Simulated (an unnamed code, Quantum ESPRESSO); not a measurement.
### Mode couplings of MnIr (P4/mmm) in a second program

Symmetry: P4/mmm, No. 123, tetragonal system. Conventional cell: a = 2.624 Å, b = 2.624 Å, c = 3.613 Å, α = 90.00°, β = 90.00°, γ = 90.00°. Nearest to Mn lie 8 Ir at 2.59 Å and 4 Mn at 2.62 Å. Nearest to Ir lie 8 Mn at 2.59 Å and 4 Ir at 2.62 Å. Farther neighbours are not listed.

```xyz
2
Lattice="2.6243 0.0000 0.0000 0.0000 2.6243 0.0000 0.0000 0.0000 3.6127" Properties=species:S:1:pos:R:3 pbc="T T T"
Mn    1.3121    1.3121    1.8064
Ir    0.0000    0.0000    0.0000
```

```
method                                                                                         : DFT PBEsol, scalar-relativistic, plane waves, PAW (and 1 further level or step)
program                                                                                        : the unnamed code and Quantum ESPRESSO 7.5
settings of one run                                                                            : cutoff 420 eV, 6×6×4 k-mesh, Fermi-Dirac occupations, smearing width 0.1 eV, collinear spin, 12×12×8 scattering mesh, electron occupations off, 2×2×2 q-mesh, starting moments 1.28 -0.11 μB
notes                                                                                          : The run is spin-polarised, with a total moment of 0.94 μB a cell (absolute 1.15). The program’s warnings: eigensolver not converged. The resistivity is not converged: the component that moves most changes by 32 % between the two finest meshes at 300 K. No spin–orbit coupling, which matters for Ir. In the run quoted no mode is imaginary at the wavevectors of the 2×2×2 mesh; wavevectors off that mesh are interpolated. Only scattering by harmonic phonons counts; impurities, grain boundaries, magnons and spin disorder and thermal expansion are left out. The magnetic order is the one started from and need not be the ground state.
run                                                                                            : PBEsol, q 2×2×2, k 6×6×4, scattering 12×12×8 (Fermi–Dirac smearing of 0.1 eV)
coupling constant λ                                                                            : spin up: 0.723; spin down: 0.540
log mean phonon energy ħω_log                                                                  : spin up: 19.4 meV; spin down: 19.3 meV
states at the Fermi level                                                                      : spin up: 1.16 states/eV/spin/cell; spin down: 0.743 states/eV/spin/cell
resistivity at 300 K                                                                           : 13.5, 13.5, 16.3 μΩ cm (xx, yy, zz)
Drude plasma energy                                                                            : spin up: 6.10, 6.10, 5.33 eV (xx, yy, zz); spin down: 4.66, 4.66, 4.06 eV (xx, yy, zz)
resistivity times mean free path                                                               : 4.57, 4.57, 6.70 × 10⁻¹⁶ Ω m² (xx, yy, zz)
Hall coefficient at 300 K                                                                      : 14, 14, 12 (field along x, y, z) × 10⁻¹¹ m³/C
change between its two finest scattering meshes                                                : λ 34 %, resistivity at 300 K 32 %
time of that run                                                                               : 3.1 min
coupling λ by Gaussian sums at 0.2 eV, Quantum ESPRESSO, GBRV, cutoff 707 eV, q 2×2×2, k 8×8×6 : 1.41
```

On the last rung that gave a resistivity at the base settings (q 2×2×2, k 6×6×4, scattering 12×12×8), MnIr (P4/mmm) has λ = 0.65 and a phonon-limited resistivity of 14.4 μΩ cm at 300 K. Under gradient-corrected functionals ph.x can misplace modes where the density is low; no frozen-phonon run checks these frequencies.

Wall times in the study that this comes from, which may hold more runs than are used here (PBEsol, spin-polarised, MnIr, 2 atoms), on shared hosts:

| program | run | k-mesh | cutoff | q-mesh | dense mesh | hardware | runs | wall time |
| --- | --- | --- | --- | --- | --- | --- | --- | --- |
| unnamed code | SCF | 6×6×6 | 420 eV | – | – | 4 threads of Arm Neoverse V1 | 1 | 4.7 s |
| unnamed code | cell relaxation | 8×8×6 | 420 eV | – | – | 4 threads of Arm Neoverse V1 | 1 | 9.5 s |
| unnamed code | cell relaxation | 12×12×8 | 420 eV | – | – | 4 threads of Arm Neoverse V1 | 2 | 12 s each |
| unnamed code | DFPT phonons and electron-phonon coupling | 6×6×4 | 420 eV | 2×2×2 | 12×12×8 | 4 threads of Arm Neoverse V1 | 1 | 3.1 min |

Each time is that of one step. Some steps read the files of earlier runs, which need not all be listed here.

[Logs are printed without paths, hosts, clocks, repeated set-up lines and the standing remarks that a program may print on its own settings, such as how far it seeks lower states.]

[Hosts, paths, dates, database ids (printed as entryN), source tags and the programs' standing remarks are cut or masked in the printed files.]
